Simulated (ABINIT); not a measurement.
# A GW run on Cu2O (Cuprite) in ABINIT, with inputs changed

A base run on Cu2O (Cuprite), then changed inputs.

Calculated with ABINIT 10.8.3; LDA and many-body steps on it, plane waves.

The database entry behind the starting cell differs from later determinations by our own check (0.1 to 0.3 % short, probably kX units), so it need not match the best structure at ambient conditions.

In doubt: a PseudoDojo file used here is known to give poor structures and forces, which bears on pressures, cells, forces and phonons.

### 1. The starting structure

Symmetry: Pn-3m, No. 224, cubic system. The conventional cell has a = 4.260 Å, b = 4.260 Å, c = 4.260 Å, α = 90.00°, β = 90.00°, γ = 90.00°. Cu has 2 O at 1.84 Å nearest. Nearest to O lie 4 Cu at 1.84 Å. Farther neighbours and most contacts between anions are not listed.

Structure file:

```cif
data_structure
_symmetry_space_group_name_H-M 'P 1'
_symmetry_Int_Tables_number 1
_cell_length_a 4.2600
_cell_length_b 4.2600
_cell_length_c 4.2600
_cell_angle_alpha 90.000
_cell_angle_beta 90.000
_cell_angle_gamma 90.000
_cell_volume 77.31
loop_
_atom_site_label
_atom_site_type_symbol
_atom_site_fract_x
_atom_site_fract_y
_atom_site_fract_z
_atom_site_occupancy
Cu1 Cu 0.25000 0.25000 0.25000 1
Cu2 Cu 0.25000 0.75000 0.75000 1
Cu3 Cu 0.75000 0.75000 0.25000 1
Cu4 Cu 0.75000 0.25000 0.75000 1
O5 O 0.00000 0.00000 0.00000 1
O6 O 0.50000 0.50000 0.50000 1
```

The cell and positions come from the Crystallography Open Database and are kept as given unless a step says otherwise.

### 2. Screening, 4×4×4 mesh, 91 bands, screening to 108.8 eV

This step: ABINIT 10.8.3; RPA screening on LDA, plane waves, norm-conserving pseudopotentials.

The RPA dielectric matrix is built and inverted for each q.

Input file run.abi:

```
acell 3*1.0 Angstrom
rprim 
  4.260000000000 0.000000000000 0.000000000000
  0.000000000000 4.260000000000 0.000000000000
  0.000000000000 0.000000000000 4.260000000000
ntypat 2
znucl 29 8
natom 6
typat 1 1 1 1 2 2
xred 
  0.250000000000 0.250000000000 0.250000000000
  0.250000000000 0.750000000000 0.750000000000
  0.750000000000 0.750000000000 0.250000000000
  0.750000000000 0.250000000000 0.750000000000
  0.000000000000 0.000000000000 0.000000000000
  0.500000000000 0.500000000000 0.500000000000
pp_dirpath "pseudos"
pseudos "Cu.upf, O.upf"
ecut 38
ngkpt 4 4 4
nshiftk 1
shiftk 0 0 0
kptopt 1
chksymbreak 0
istwfk *1
occopt 1
irdwfk 1
optdriver 3
nband 91
ecuteps 4
inclvkb 2
awtr 1
symchi 1
indata_prefix "in"
outdata_prefix "out"
tmpdata_prefix "tmp"
```

Started as:

```console
$ OMP_NUM_THREADS=1 mpirun -n 8 abinit run.abi > log
```

Output:

```text
.Version 10.8.3 of ABINIT. v10.8.2 released Aug 2026.

 Symmetries : space group Pn -3 m (#224); Bravais cP (primitive cubic)
[... echo of the input left out ...]
== DATASET  1 ==================================================================
-   mpi_nproc: 8, omp_nthreads: 1 (-1 if OMP is not activated)

--- !DatasetInfo
iteration_state: {dtset: 1, }
dimensions: {natom: 6, nkpt: 10, mband: 91, nsppol: 1, nspinor: 1, nspden: 1, mpw: 5904, }
cutoff_energies: {ecut:  38.0, pawecutdg:  -1.0, }
electrons: {nelect:   8.80000000E+01, charge:   0.00000000E+00, occopt:   1.00000000E+00, tsmear:   1.00000000E-02, }

 SCREENING: Calculation of the susceptibility and dielectric matrices

 Based on a program developped by R.W. Godby, V. Olevano, G. Onida, and L. Reining.
 Incorporated in ABINIT by V. Olevano, G.-M. Rignanese, and M. Torrent.
.Using double precision arithmetic ; gwpc =  8

[... cell and pseudopotentials left out ...]
--------------------------------------------------------------------------------

 ==== K-mesh for the wavefunctions ====
 Number of points in the irreducible wedge :    10
[... list of points left out ...]
 Together with 48 symmetry operations and time-reversal symmetry
 yields    64 points in the full Brillouin Zone.

 ==== Q-mesh for the screening function ====
 Number of points in the irreducible wedge :    10
[... list of points left out ...]
 Together with 48 symmetry operations and time-reversal symmetry
 yields    64 points in the full Brillouin Zone.

 setmesh: FFT mesh size selected  =    30x   30x   30
          total number of points  =        27000

 vcoul_init : cutoff-mode = AUXILIARY_FUNCTION
 q-points for optical limit:   1
     1)      0.000010    0.000020    0.000030

- screening: taking advantage of time-reversal symmetry
- Maximum band index for partially occupied states nbvw = 44
- Remaining bands to be divided among processors   nbcw = 47
- Number of bands treated by each node ~5

 Number of electrons calculated from density =   88.0000; Expected =   88.0000
 average of density, n =  0.168678
 r_s =    1.1228
 omega_plasma =   39.6172 [eV]

 calculating chi0 at frequencies [eV] :
  1    0.000000E+00    0.000000E+00
  2    0.000000E+00    3.961724E+01

--------------------------------------------------------------------------------
  q-point number  1        q = ( 0.000000, 0.000000, 0.000000) [r.l.u.]
--------------------------------------------------------------------------------
[... chi0 elements left out ...]
 For q-point:  0.000010 0.000020 0.000030
  dielectric constant =  11.3923
  dielectric constant without local fields =  11.9798

  Average fulfillment of the sum rule on Im[epsilon] for q-point    1 :     19.60  [%]
[... wings left out ...]
  q-point number  2        q = ( 0.250000, 0.000000, 0.000000) [r.l.u.]
--------------------------------------------------------------------------------
[... chi0 elements left out ...]
  Average fulfillment of the sum rule on Im[epsilon] for q-point    2 :     26.58  [%]

 [... 8 further q-points ...]
```

It took 38 s on 8 MPI ranks of Arm Neoverse V2, shared host; peak memory 2.8 GiB.

Numbers from this step:

```yaml
eps_infinity_with_local_fields_on_this_mesh_along_the_program_s_q_direction: 11.39
the_same_without_local_fields: 11.98
plasma_frequency: 39.62 eV
plane_waves_in_the_screening_matrix: 203
```

Local fields lower ε∞ by 5 %.

### 3. Base

The self-energy is evaluated for the states that the input lists, and the levels follow from it, in one-shot runs by the linearised quasiparticle equation.

This step: G0W0 on LDA, plane waves, norm-conserving pseudopotentials.

Changes to run.abi since step 2:

```diff
@@ -27,8 +27,15 @@
 irdwfk 1
-optdriver 3
+optdriver 4
 nband 91
+gwcalctyp 0
+ecutsigx 38
+symsigma 1
+nkptgw 1
+kptgw 
+  0.0000000000 0.0000000000 0.0000000000
+bdgw 
+  42 47
 ecuteps 4
-inclvkb 2
-awtr 1
-symchi 1
+irdscr 1
+ppmodel 1
 indata_prefix "in"
```

Output:

```text
.Version 10.8.3 of ABINIT. v10.8.2 released Aug 2026.

 Symmetries : space group Pn -3 m (#224); Bravais cP (primitive cubic)
[... echo of the input left out ...]
== DATASET  1 ==================================================================
-   mpi_nproc: 8, omp_nthreads: 1 (-1 if OMP is not activated)

--- !DatasetInfo
iteration_state: {dtset: 1, }
dimensions: {natom: 6, nkpt: 10, mband: 91, nsppol: 1, nspinor: 1, nspden: 1, mpw: 5904, }
cutoff_energies: {ecut:  38.0, pawecutdg:  -1.0, }
electrons: {nelect:   8.80000000E+01, charge:   0.00000000E+00, occopt:   1.00000000E+00, tsmear:   1.00000000E-02, }

 SIGMA: Calculation of the GW corrections

 Based on a program developped by R.W. Godby, V. Olevano, G. Onida, and L. Reining.
 Incorporated in ABINIT by V. Olevano, G.-M. Rignanese, and M. Torrent.
.Using double precision arithmetic ; gwpc =  8

[... cell and pseudopotentials left out ...]
--------------------------------------------------------------------------------

 ==== K-mesh for the wavefunctions ====
 Number of points in the irreducible wedge :    10
[... list of points left out ...]
 Together with 48 symmetry operations and time-reversal symmetry
 yields    64 points in the full Brillouin Zone.

 ==== Q-mesh for screening function ====
 Number of points in the irreducible wedge :    10
[... list of points left out ...]
 Together with 48 symmetry operations and time-reversal symmetry
 yields    64 points in the full Brillouin Zone.

 vcoul_init : cutoff-mode = AUXILIARY_FUNCTION
 q-points for optical limit:   1
     1)      0.000010    0.000020    0.000030
 setmesh: FFT mesh size selected  =    48x   48x   48
          total number of points  =       110592

 Number of electrons calculated from density =   88.0000; Expected =   88.0000
 average of density, n =  0.168678
 r_s =    1.1228
 omega_plasma =   39.6172 [eV]

 === KS Band Gaps ===
  >>>> For spin  1
   Minimum direct gap =   0.5079 [eV], located at k-point      :   0.0000  0.0000  0.0000
   Fundamental gap    =   0.5079 [eV], Top of valence bands at :   0.0000  0.0000  0.0000
                                       Bottom of conduction at :   0.0000  0.0000  0.0000
 SIGMA fundamental parameters:
 PLASMON POLE MODEL  1
 number of plane-waves for SigmaX                 5743
 number of plane-waves for SigmaC and W            203
 number of plane-waves for wavefunctions          5743
 number of bands                                    91
 number of independent spin polarizations            1
 number of spinorial components                      1
 number of k-points in IBZ                          10
 number of q-points in IBZ                          10
 number of symmetry operations                      48
 number of k-points in BZ                           64
 number of q-points in BZ                           64
 number of frequencies for dSigma/dE                 9
 frequency step for dSigma/dE [eV]                0.25
 number of omega for Sigma on real axis              0
 max omega for Sigma on real axis  [eV]           0.00
 zcut for avoiding poles [eV]                     0.10

 EPSILON^-1 parameters (SCR file):
 dimension of the eps^-1 matrix on file            203
 dimension of the eps^-1 matrix used               203
 number of plane-waves for wavefunctions          5743
 number of bands                                    91
 number of q-points in IBZ                          10
 number of frequencies                               2
 number of real frequencies                          1
 number of imag frequencies                          1

 matrix elements of self-energy operator (all in [eV])

 Perturbative Calculation

--- !SelfEnergy_ee
iteration_state: {dtset: 1, }
kpoint     : [   0.000,    0.000,    0.000, ]
spin       : 1
KS_gap     :    0.508
QP_gap     :    1.353
Delta_QP_KS:    0.845
data: !SigmaeeData |
     Band     E0 <VxcDFT>   SigX SigC(E0)      Z dSigC/dE  Sig(E)    E-E0       E
       42   5.725 -29.288 -35.274   6.256   0.734  -0.363 -29.090   0.198   5.923
       43   5.725 -29.288 -35.274   6.256   0.734  -0.363 -29.090   0.198   5.923
       44   5.725 -29.288 -35.274   6.256   0.734  -0.363 -29.090   0.198   5.923
       45   6.232 -27.936 -25.506  -1.028   0.744  -0.344 -26.893   1.043   7.276
       46   6.919 -10.402  -6.506  -3.077   0.815  -0.227  -9.734   0.668   7.586
       47   6.919 -10.402  -6.506  -3.077   0.815  -0.227  -9.734   0.668   7.586

== END DATASET(S) ==============================================================
================================================================================

 -outvars: echo values of variables after computation  --------
           etotal      0.0000000000E+00
            nband          91
             nkpt          10
          spgroup         224
 [... the other variables as echoed above ...]

 Calculation completed.
```

Run time: 4.1 s. Hardware: 8 MPI ranks; peak memory 1.9 GiB.

This step gave:

```yaml
g0w0_gap_on_the_points_computed: 1.353 eV
starting_gap_on_the_mesh: 0.5080 eV
k_of_the_valence_top: 0, 0, 0
k_of_the_conduction_bottom: 0, 0, 0
z_at_the_valence_top: 0.734
z_at_the_conduction_bottom: 0.744
least_direct_g0w0_gap_on_the_computed_points: 1.353 eV
```

The gap on the mesh goes from 0.51 eV to 1.35 eV, a correction of +0.84 eV.

### 4. Broadening of the poles

Changes to run.abi since step 3:

```diff
@@ -40,2 +40,3 @@
 ppmodel 1
+zcut 0.01 eV
 indata_prefix "in"
```

Output:

```text
.Version 10.8.3 of ABINIT. v10.8.2 released Aug 2026.

 Symmetries : space group Pn -3 m (#224); Bravais cP (primitive cubic)
[... echo of the input left out ...]
== DATASET  1 ==================================================================
-   mpi_nproc: 8, omp_nthreads: 1 (-1 if OMP is not activated)

--- !DatasetInfo
iteration_state: {dtset: 1, }
dimensions: {natom: 6, nkpt: 10, mband: 91, nsppol: 1, nspinor: 1, nspden: 1, mpw: 5904, }
cutoff_energies: {ecut:  38.0, pawecutdg:  -1.0, }
electrons: {nelect:   8.80000000E+01, charge:   0.00000000E+00, occopt:   1.00000000E+00, tsmear:   1.00000000E-02, }

 SIGMA: Calculation of the GW corrections

 Based on a program developped by R.W. Godby, V. Olevano, G. Onida, and L. Reining.
 Incorporated in ABINIT by V. Olevano, G.-M. Rignanese, and M. Torrent.
.Using double precision arithmetic ; gwpc =  8

[... cell and pseudopotentials left out ...]
--------------------------------------------------------------------------------

 ==== K-mesh for the wavefunctions ====
 Number of points in the irreducible wedge :    10
[... list of points left out ...]
 Together with 48 symmetry operations and time-reversal symmetry
 yields    64 points in the full Brillouin Zone.

 ==== Q-mesh for screening function ====
 Number of points in the irreducible wedge :    10
[... list of points left out ...]
 Together with 48 symmetry operations and time-reversal symmetry
 yields    64 points in the full Brillouin Zone.

 vcoul_init : cutoff-mode = AUXILIARY_FUNCTION
 q-points for optical limit:   1
     1)      0.000010    0.000020    0.000030
 setmesh: FFT mesh size selected  =    48x   48x   48
          total number of points  =       110592

 Number of electrons calculated from density =   88.0000; Expected =   88.0000
[...]
number of k-points in BZ                           64
 number of q-points in BZ                           64
 number of frequencies for dSigma/dE                 9
 frequency step for dSigma/dE [eV]                0.25
 number of omega for Sigma on real axis              0
 max omega for Sigma on real axis  [eV]           0.00
 zcut for avoiding poles [eV]                     0.01

 EPSILON^-1 parameters (SCR file):
 dimension of the eps^-1 matrix on file            203
 dimension of the eps^-1 matrix used               203
 number of plane-waves for wavefunctions          5743
 number of bands                                    91
 number of q-points in IBZ                          10
 number of frequencies                               2
 number of real frequencies                          1
 number of imag frequencies                          1

 matrix elements of self-energy operator (all in [eV])

 Perturbative Calculation

--- !SelfEnergy_ee
iteration_state: {dtset: 1, }
kpoint     : [   0.000,    0.000,    0.000, ]
spin       : 1
KS_gap     :    0.508
QP_gap     :    1.353
Delta_QP_KS:    0.845
data: !SigmaeeData |
     Band     E0 <VxcDFT>   SigX SigC(E0)      Z dSigC/dE  Sig(E)    E-E0       E
       42   5.725 -29.288 -35.274   6.256   0.734  -0.363 -29.090   0.198   5.923
       43   5.725 -29.288 -35.274   6.256   0.734  -0.363 -29.090   0.198   5.923
       44   5.725 -29.288 -35.274   6.256   0.734  -0.363 -29.090   0.198   5.923
       45   6.232 -27.936 -25.506  -1.028   0.744  -0.344 -26.893   1.043   7.276
       46   6.919 -10.402  -6.506  -3.077   0.815  -0.227  -9.734   0.668   7.586
       47   6.919 -10.402  -6.506  -3.077   0.815  -0.227  -9.734   0.668   7.586

== END DATASET(S) ==============================================================
================================================================================

 -outvars: echo values of variables after computation  --------
           etotal      0.0000000000E+00
            nband          91
             nkpt          10
          spgroup         224
 [... the other variables as echoed above ...]

 Calculation completed.
```

Run time: 4.2 s. Hardware: 8 MPI ranks; peak memory 1.9 GiB.

This step gave:

| Property | Result |
| --- | --- |
| G0W0 gap on the points computed | 1.353 eV |
| starting gap on the mesh | 0.5080 eV |
| k of the valence top | 0, 0, 0 |
| k of the conduction bottom | 0, 0, 0 |
| Z at the valence top | 0.734 |
| Z at the conduction bottom | 0.744 |
| least direct G0W0 gap on the computed points | 1.353 eV |

Against G0W0 in ABINIT (4×4×4 mesh, 91 bands, screening to 108.8 eV, Godby-Needs plasmon pole), the gap moves by +0.000 eV.

### 5. No symmetry in the self-energy

Changes to run.abi since step 4:

```diff
@@ -31,3 +31,3 @@
 ecutsigx 38
-symsigma 1
+symsigma 0
 nkptgw 1
@@ -40,3 +40,2 @@
 ppmodel 1
-zcut 0.01 eV
 indata_prefix "in"
```

Output:

```text
.Version 10.8.3 of ABINIT. v10.8.2 released Aug 2026.

 Symmetries : space group Pn -3 m (#224); Bravais cP (primitive cubic)
[... echo of the input left out ...]
== DATASET  1 ==================================================================
-   mpi_nproc: 8, omp_nthreads: 1 (-1 if OMP is not activated)

--- !DatasetInfo
iteration_state: {dtset: 1, }
dimensions: {natom: 6, nkpt: 10, mband: 91, nsppol: 1, nspinor: 1, nspden: 1, mpw: 5904, }
cutoff_energies: {ecut:  38.0, pawecutdg:  -1.0, }
[...]
45   6.232 -27.936 -25.506  -1.028   0.744  -0.344 -26.893   1.043   7.276
       46   6.919 -10.402  -6.506  -3.077   0.815  -0.227  -9.734   0.668   7.586
       47   6.919 -10.402  -6.506  -3.077   0.815  -0.227  -9.734   0.668   7.586

== END DATASET(S) ==============================================================
================================================================================

 -outvars: echo values of variables after computation  --------
           etotal      0.0000000000E+00
            nband          91
             nkpt          10
          spgroup         224
 [... the other variables as echoed above ...]

 Calculation completed.
```

Elapsed: 14 s, on 8 MPI ranks; peak memory 2.3 GiB; 1.9 min of CPU time.

Numbers from this step:

* G0W0 gap on the points computed: 1.353 eV
* starting gap on the mesh: 0.5080 eV
* k of the valence top: 0, 0, 0
* k of the conduction bottom: 0, 0, 0
* least direct G0W0 gap on the computed points: 1.353 eV

Against G0W0 in ABINIT (4×4×4 mesh, 91 bands, screening to 108.8 eV, Godby-Needs plasmon pole), the gap moves by +0.000 eV.

(Part 1 of 2 ends here.)

[Paths, hosts, dates, memory and timing lines, banners, echoed tables and standing remarks are left out of the program output.]

[Logs are printed without paths, hosts, clocks, repeated set-up lines and the standing remarks that a program may print on its own settings, such as how far it seeks lower states.]

[Runs of the session that timed out or met a known fault of the program may be left out.]

[Hosts, paths, dates, database ids (printed as entryN), source tags and the programs' standing remarks are cut or masked in the printed files.]

[G0W0 gaps are taken among the corrected bands and points alone; a level outside them can change the order at an edge.]

[Where the unnamed code stands beside ABINIT at settings called matched, ABINIT's density can come from a denser mesh and the files from another edition; pairs whose starting gaps differed by over 0.03 eV were left out, so agreement reads better than it is.]
